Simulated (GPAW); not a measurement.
# Energy-loss spectra of Si2Mo at finite momentum

Wanted: the plasmon energy of Si2Mo and how it moves with q. The cell comes from an older database entry, whose edges can differ from later determinations, mostly by under a per cent.

Main program and level: GPAW 26.7.0; DFT, LDA, plane-wave PAW (GPAW data sets), scalar-relativistic, RPA, finite momentum transfer.

The database entry behind the starting cell is an old determination (1927), so it need not match the best structure at ambient conditions.

**1. Starting point**

It takes space group I4/mmm (No. 139, tetragonal). Conventional cell: a = 3.200 Å, b = 3.200 Å, c = 7.861 Å, α = 90.00°, β = 90.00°, γ = 90.00°. Mo has 10 Si at 2.62 Å nearest. Nearest to Si lie 5 Si at 2.61 to 2.63 Å and 5 Mo at 2.62 Å. Farther neighbours are not listed.

Coordinates:

```
Mo Si
1.0
    -1.60000    1.60000    3.93050
     1.60000   -1.60000    3.93050
     1.60000    1.60000   -3.93050
Mo Si
1 2
Cartesian
  0.0000 0.0000 0.0000
  0.0000 0.0000 5.2433
  0.0000 0.0000 2.6177
```

**2. Bands for the response**

The response needs many more empty bands than the density does.

This step: DFT, LDA, plane-wave PAW (GPAW data sets), scalar-relativistic, bands at fixed density (GPAW 26.7.0).

Contents of nscf.py:

```python
from ase.dft.bandgap import bandgap
from gpaw import GPAW, FermiDirac

calc = GPAW('gs.gpw').fixed_density(kpts={'size': (13, 13, 13), 'gamma': True}, nbands=48, convergence={'bands': 42},
                                    occupations=FermiDirac(0.05), txt='nscf.txt')
print('gap (eV)', bandgap(calc, output=None)[0])
print('direct gap (eV)', bandgap(calc, direct=True, output=None)[0])
print('top band over the Fermi level (eV)', min(calc.get_eigenvalues(kpt=k)[41] for k in range(len(calc.get_ibz_k_points()))) - calc.get_fermi_level())
calc.write('full.gpw', mode='all')
```

Run with:

```
$ OMP_NUM_THREADS=1 python nscf.py
```

Numbers of over 12 decimals in the logs are rounded to 6 here.

The program printed:

```text
Diagonalizing LCAO Hamiltonian
Converting LCAO to pw mode
convergence criteria:
- Maximum integral of absolute [eigenst]ate change: 4e-08 eV^2 / valence electron
maximum number of iterations: 150

SCF iterations
|iter     |      energy | eigst |  dens |
|iter:   1||             | +3.55 |       |
|iter:   2||             | +2.21 |       |
|iter:   3||             | +1.23 |       |
[...]
|iter:  11||             | -6.62 |       |
|iter:  12||             | -7.31 |       |
|iter:  13||             | -7.84c|       |
SCF steps: 13
  __  _  _
 | _ |_)|_||  |
 |__||  | ||/\| - 26.7.0

Versions:
  Python: 3.12.14
  ASE:    3.29.0
  Numpy:  2.5.5
  Scipy:  1.18.1
  Libxc:  7.0.0

Input parameters:
  mode=PW(ecut=500.0),
  convergence={'bands': 42},
  gpts=array([24, 24, 24]),
  kpts=MonkhorstPack(size=(13, 13, 13), gamma=True),
  maxiter=150,
  nbands=48,
  occupations=Occupations(name='fermi-dirac', width=0.05, fixmagmom=False),
  parallel={},
  xc=XC(name='LDA')

--- standard output ---
gap (eV) 0.0
direct gap (eV) 0.0
top band over the Fermi level (eV) 33.400650
```

Run time: 5.4 min. Hardware: 1 thread of Arm Neoverse V1, shared host; peak memory 0.37 GiB.

**3. Loss at finite momentum**

The inverse dielectric function at finite momentum is what electrons and inelastic X-rays measure.

This step: DFT, LDA, plane-wave PAW (GPAW data sets), scalar-relativistic, RPA, finite momentum transfer (GPAW 26.7.0).

Contents of eels.py:

```python
import numpy as np
from gpaw.response.df import DielectricFunction

df = DielectricFunction('full.gpw', frequencies={'type': 'nonlinear', 'domega0': 0.03, 'omega2': 8},
                        ecut=50,
                        eta=0.15,
                        nbands=42,
                        txt='df.txt')
for i, q_c in enumerate([[0.0769230769, 0.0000000000, 0.0000000000], [0.1538461538, 0.0000000000, 0.0000000000], [0.2307692308, 0.0000000000, 0.0000000000], [0.3076923077, 0.0000000000, 0.0000000000], [0.3846153846, 0.0000000000, 0.0000000000]]):
    df.get_eels_spectrum(xc='RPA', q_c=np.array(q_c), filename=f'eels_{i}.csv')
```

Run with:

```
$ OMP_NUM_THREADS=1 python eels.py
```

The program printed:

```text
Using integrator: PointIntegrator
NonLinearFrequencyDescriptor(from 0.000 to 99.342 eV, 540 points)
Nonperiodic BCs:  [False False False]
Using integrator: PointIntegrator
NonLinearFrequencyDescriptor(from 0.000 to 99.342 eV, 540 points)
Nonperiodic BCs:  [False False False]
Using integrator: PointIntegrator

Calculating chi0 body with:
    Ground state adapter containing:
    Number of spins: 1
    Number of kpoints: 2197
    Number of irreducible kpoints: 196
    Number of completely occupied states: 10
    Number of partially occupied states: 13

    Linear response parametrization:
    q_c: [0.0769230769, 0.0, 0.0]
    Number of frequency points: 540
    Planewave cutoff: 50.0
    Number of bands: 42
    Number of planewaves: 33
    Broadening (eta): 0.15

Integrating chi0 body.

Symmetries of q_c:
    Direct symmetries (Uq -> q): 2
    Indirect symmetries (TUq -> q): 0
In total 2 allowed symmetries.

1183 groups of equivalent kpoints. 46.153846% reduction.

Integral kind: spectral function
```

Elapsed: 12 min, on 1 thread; peak memory 0.27 GiB.

This step gave:

```
centre of weight of the strongest loss peak in the window : 21.71 eV
```

The loss function −Im 1/ε(q,E) has structure finer than the step of the table below, so its rows give means over 2 eV, whole bins alone (the curve runs from 0 to 33.2 eV). Peaks (eV: height): q = 0.16 Å⁻¹ 21.9: 6.36; q = 0.33 Å⁻¹ 21.9: 6.09; q = 0.49 Å⁻¹ 22.0: 5.18; q = 0.65 Å⁻¹ 22.6: 4.38; q = 0.82 Å⁻¹ 22.9: 3.36.

The momentum lies along (0.00, 0.93, 0.38); shown as far as the bands summed reach, 33 eV; sum at mesh points, not converged in k. Loss function −Im 1/ε(q,E) against energy loss; means over each step:

| energy loss (eV) | q = 0.16 Å⁻¹ | q = 0.33 Å⁻¹ | q = 0.49 Å⁻¹ | q = 0.65 Å⁻¹ | q = 0.82 Å⁻¹ |
| --- | --- | --- | --- | --- | --- |
| 2 | 0.0168 | 0.0173 | 0.0161 | 0.0139 | 0.0121 |
| 4 | 0.0352 | 0.0368 | 0.0383 | 0.0402 | 0.0417 |
| 6 | 0.0451 | 0.0483 | 0.0532 | 0.0611 | 0.0697 |
| 8 | 0.0613 | 0.0672 | 0.0756 | 0.0847 | 0.0938 |
| 10 | 0.0863 | 0.0966 | 0.112 | 0.130 | 0.143 |
| 12 | 0.134 | 0.145 | 0.161 | 0.180 | 0.203 |
| 14 | 0.192 | 0.205 | 0.223 | 0.244 | 0.261 |
| 16 | 0.293 | 0.303 | 0.320 | 0.337 | 0.354 |
| 18 | 0.655 | 0.646 | 0.647 | 0.646 | 0.641 |
| 20 | 2.84 | 2.45 | 2.05 | 1.67 | 1.38 |
| 22 | 5.55 | 5.31 | 4.71 | 3.87 | 2.93 |
| 24 | 2.20 | 2.41 | 2.65 | 2.80 | 2.73 |
| 26 | 0.731 | 0.858 | 1.09 | 1.37 | 1.62 |
| 28 | 0.409 | 0.441 | 0.523 | 0.673 | 0.955 |
| 30 | 0.239 | 0.258 | 0.303 | 0.368 | 0.487 |
| 32 | 0.167 | 0.177 | 0.206 | 0.240 | 0.300 |

**4. Summary of results**

| Item | Value |
| --- | --- |
| centre of weight of the strongest loss peak in the window (loss at finite momentum, q = 0.16 per Å) | 21.7 eV |

In words: At q = 0.16 Å⁻¹ the loss function has distinct maxima near 21.8 eV. Loss at finite momentum: the centre of weight of the main loss peak, taken over the points above half height, moves from 21.7 eV at q = 0.16 Å⁻¹ to 22.9 eV at 0.82 Å⁻¹. Heights and fine structure depend on the k-mesh and the broadening typed. The window ends at 33 eV, and stronger loss can lie above it. 

[Machine, clock and banner lines and Python warnings are left out of the logs.]

[Logs are printed without paths, hosts, clocks, repeated set-up lines and the standing remarks that a program may print on its own settings, such as how far it seeks lower states.]

[Hosts, paths, dates, database ids (printed as entryN), source tags and the programs' standing remarks are cut or masked in the printed files.]
